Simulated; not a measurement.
**Band gap of CdBr2 (layers cut from the bulk crystal) from density functionals to GW**

Aim: the gap of CdBr2 (layers cut from the bulk crystal) at several levels of theory on one structure, with the time that each takes.

Program: an electronic-structure code. Level of theory: density functionals, hybrids and G0W0, plane waves, PAW. Results are calculated unless marked as measured.

This is a report of a sequence of runs, with most program output left out.

## (1) Starting point

The cell holds 3 atoms: 2 Br and 1 Cd. Its edges and angles: a = 3.915 Å, b = 3.915 Å, c = 29.500 Å, α = 90.0°, β = 90.0°, γ = 120.0°. It derives from CdBr2. Vacuum lies along c.

The structure was relaxed with PBEsol-D3(BJ). The runs that relaxed it are not among those shown. The default PAW set here is soft_2. Its files were made with PBE. The Coulomb interaction is cut off across the vacuum.

## (2) PBEsol on the 6×6×1 mesh

Levels along a band path, at the cheap level, show where the edges lie and whether the meshes to come will hold them.

This step: DFT, PBEsol, plane waves, PAW.

input.yaml

```yaml
crystal:
  lattice:
    - [3.9154684007, 0.0, 0.0]
    - [-1.9577342004, 3.3908951027, 0.0]
    - [0.0, 0.0, 29.5]
  atoms:
    - { symbol: Br, position: [0.0, 0.0, 0.446605206] }
    - { symbol: Cd, position: [0.3333333333, 0.6666666667, 0.5] }
    - { symbol: Br, position: [0.6666666667, 0.3333333333, 0.553394794] }
  periodic: [true, true, false]
kpoints:
  mp_grid: { grid: [6, 6, 1] }
  band_path:
    path:
      - [0, 0, 0]
      - [0.5, 0, 0]
      - [0.3333333333333, 0.3333333333333, 0]
      - [0, 0, 0]
    npoints: 10
hamiltonian:
  xc: pbesol
scf:
  occupations: { method: fermi_dirac, width: 0.02 }
  n_extra_bands: 5
output:
  eigenvalues: true
  forces: true
  stress: true
  write_density: true
  write_potential: true
  elf: true
  volumetric_format: npy
```

The run is started by

```sh
dft run input.yaml --threads 4 --pin off --max-ram 17510MiB --backend cpu --events-out ev --progress --plain --runs-dir out
```

Elapsed: 2.7 s, on 4 threads of Arm Neoverse V2, shared host; peak memory 0.6 GiB.

This step gave:

```yaml
filled_bands: 17
gap: 3.351 eV
valence_top_at: Γ
conduction_bottom_at: Γ
least_direct_gap: 3.351 eV
cell_height: 29.5 Å
thickness_between_outer_atoms: 3.150 Å
ionisation_potential_top_face: 7.097 eV
electron_affinity_top_face: 3.746 eV
```

The gap is direct, at Γ.

## (3) PBEsol+SOC on the 6×6×1 mesh

The many-body steps leave out spin-orbit coupling, so its effect is taken from a two-component run, with twice the bands.

This step: DFT, PBEsol with spin-orbit coupling, plane waves, PAW.

input.yaml, the sections that differ from step 2:

```yaml
kpoints:
  mp_grid: { grid: [6, 6, 1] }
  band_path:
    path: [[0.0, 0.0, 0.0], [0.5, 0.0, 0.0], [0.3333333333, 0.3333333333, 0.0]]
    npoints: 1
scf:
  occupations: { method: fixed }
  n_extra_bands: 10
magnetization:
  noncollinear: true
  spin_orbit: true
output:
  eigenvalues: true
  forces: true
  stress: true
# crystal, hamiltonian: as in step 2
```

Elapsed: 8.9 s, on 4 threads; peak memory 1.3 GiB; 34 s of CPU time.

Numbers from this step:

* gap: 3.194 eV
* valence top at: Γ
* conduction bottom at: Γ
* least direct gap: 3.194 eV
* cell height: 29.5 Å
* thickness between outer atoms: 3.150 Å
* ionisation potential (top face): 6.932 eV
* electron affinity (top face): 3.738 eV

The gap stands −0.16 eV against PBEsol.

## (4) HSE06 on the 3×3×1 mesh

The screened hybrid is the usual rung above semilocal functionals: a quarter of exact exchange, cut off beyond a few ångström.

This step: DFT, HSE06, plane waves, PAW.

input.yaml: that of step 3 with these lines changed.

```diff
@@ -11,3 +11,3 @@
 kpoints:
-  mp_grid: { grid: [6, 6, 1] }
+  mp_grid: { grid: [3, 3, 1] }
   band_path:
@@ -16,12 +16,7 @@
 hamiltonian:
-  xc: pbesol
+  xc: hse06
 scf:
   occupations: { method: fixed }
-  n_extra_bands: 10
-magnetization:
-  noncollinear: true
-  spin_orbit: true
+  n_extra_bands: 5
 output:
   eigenvalues: true
-  forces: true
-  stress: true
```

Elapsed: 27 s, on 4 threads; peak memory 0.99 GiB; 93 s of CPU time.

This step gave:

| Property | Result |
| --- | --- |
| gap | 4.673 eV |
| valence top at | Γ |
| conduction bottom at | Γ |
| least direct gap | 4.673 eV |
| ionisation potential (top face) | 7.904 eV |
| electron affinity (top face) | 3.230 eV |

The gap stands +1.32 eV against PBEsol.

## (5) G0W0@PBEsol, 6×6×1 mesh, 466 empty bands, screening to 65 eV

G0W0 replaces the xc potential by the self-energy, built once from these orbitals. Only a window of levels is corrected, while the sums run over the empty bands that the input names.

This step: G0W0 on PBEsol, plane waves, PAW.

input.yaml

```yaml
crystal:
  lattice:
    - [3.9154684007, 0.0, 0.0]
    - [-1.9577342004, 3.3908951027, 0.0]
    - [0.0, 0.0, 29.5]
  atoms:
    - { symbol: Br, position: [0.0, 0.0, 0.446605206] }
    - { symbol: Cd, position: [0.3333333333, 0.6666666667, 0.5] }
    - { symbol: Br, position: [0.6666666667, 0.3333333333, 0.553394794] }
  periodic: [true, true, false]
kpoints:
  mp_grid: { grid: [6, 6, 1] }
hamiltonian:
  xc: pbesol
scf:
  occupations: { method: fixed }
  convergence: { dr2_threshold: 1.0e-10 }
gw:
  n_empty_bands: 466
  ecut_chi: 65.0
  qp_bands: [v2, c2]
  qp_kpoints: band_edges
  screening: { model: contour_deformation }
```

Elapsed: 2.4 min, on 4 threads; peak memory 3 GiB; 9.4 min of CPU time.

Numbers from this step:

```yaml
bands_summed: 483
plane_waves_in_the_screening_matrix: 501
g0w0_gap_on_the_mesh: 5.578 eV
k_of_the_valence_top: 0, 0, 0
k_of_the_conduction_bottom: 0, 0, 0
starting_gap_on_the_mesh: 3.351 eV
least_direct_g0w0_gap_on_the_computed_points: 5.578 eV
```

The gap on the mesh goes from 3.35 eV to 5.58 eV, a correction of +2.23 eV. Between the two edge states, bare exchange in place of the xc potential would open the gap by 7.47 eV, and correlation takes back 5.24 eV.

## (6) All levels together

Times are wall times on 4 threads of Arm Neoverse V2, shared host, good to a factor of about two. G0W0 rows are gaps on the mesh, lowered by the amount that the mesh misses the start's edges, a rough step that assumes the same correction there, and left as they are where G0W0 moved an edge. Each GW time includes its own self-consistent start, and the row with a band path holds that path's cost.

| level | mesh | empty bands, cutoff | gap (eV) | least direct gap (eV) | time |
| --- | --- | --- | --- | --- | --- |
| PBEsol | 6×6×1 | - | 3.35 | 3.35 | 2.7 s |
| PBEsol+SOC | 6×6×1 | - | 3.19 | 3.19 | 8.9 s |
| HSE06 | 3×3×1 | - | 4.67 | 4.67 | 27 s |
| G0W0@PBEsol | 6×6×1 | 466, 65 eV | 5.58 | - | 2.4 min |

## (7) Results

| Item | Value |
| --- | --- |
| PBEsol | 3.35 eV |
| PBEsol+SOC | 3.19 eV |
| HSE06 | 4.67 eV |
| G0W0@PBEsol | 5.58 eV (483 bands) |
| how G0W0 is read | gap on the mesh, lowered by the amount that the mesh misses the start's edges, a rough step that assumes the same correction there |
| known limits | not at the basis limit; coarse mesh for a sheet; no spin-orbit coupling |

**Reading.** No functional comes within 0.25 eV of G0W0@PBEsol. Of the functionals, HSE06 lies nearest G0W0@PBEsol (−0.90 eV), at 0.18 times its time. Spin-orbit coupling changes the PBEsol gap by −0.16 eV; only rows marked SOC hold it. Bands and cutoff are finite, so the gap is not at the basis limit. The miss can reach some tenths of an eV and take either sign; the mesh is an error of its own. The mesh in the plane is coarse for a sheet; gap and any exciton binding can still move on denser ones.

[Paths, hosts, dates, memory and timing lines, banners, echoed tables and standing remarks are left out of the program output.]

[Logs are printed without paths, hosts, clocks, repeated set-up lines and the standing remarks that a program may print on its own settings, such as how far it seeks lower states.]

[Runs of the session that timed out or met a known fault of the program may be left out.]

[Cells called generated may have been cut or substituted from an entry of the Crystallography Open Database or the Materials Project.]

[Hosts, paths, dates, database ids (printed as entryN), source tags and the programs' standing remarks are cut or masked in the printed files.]
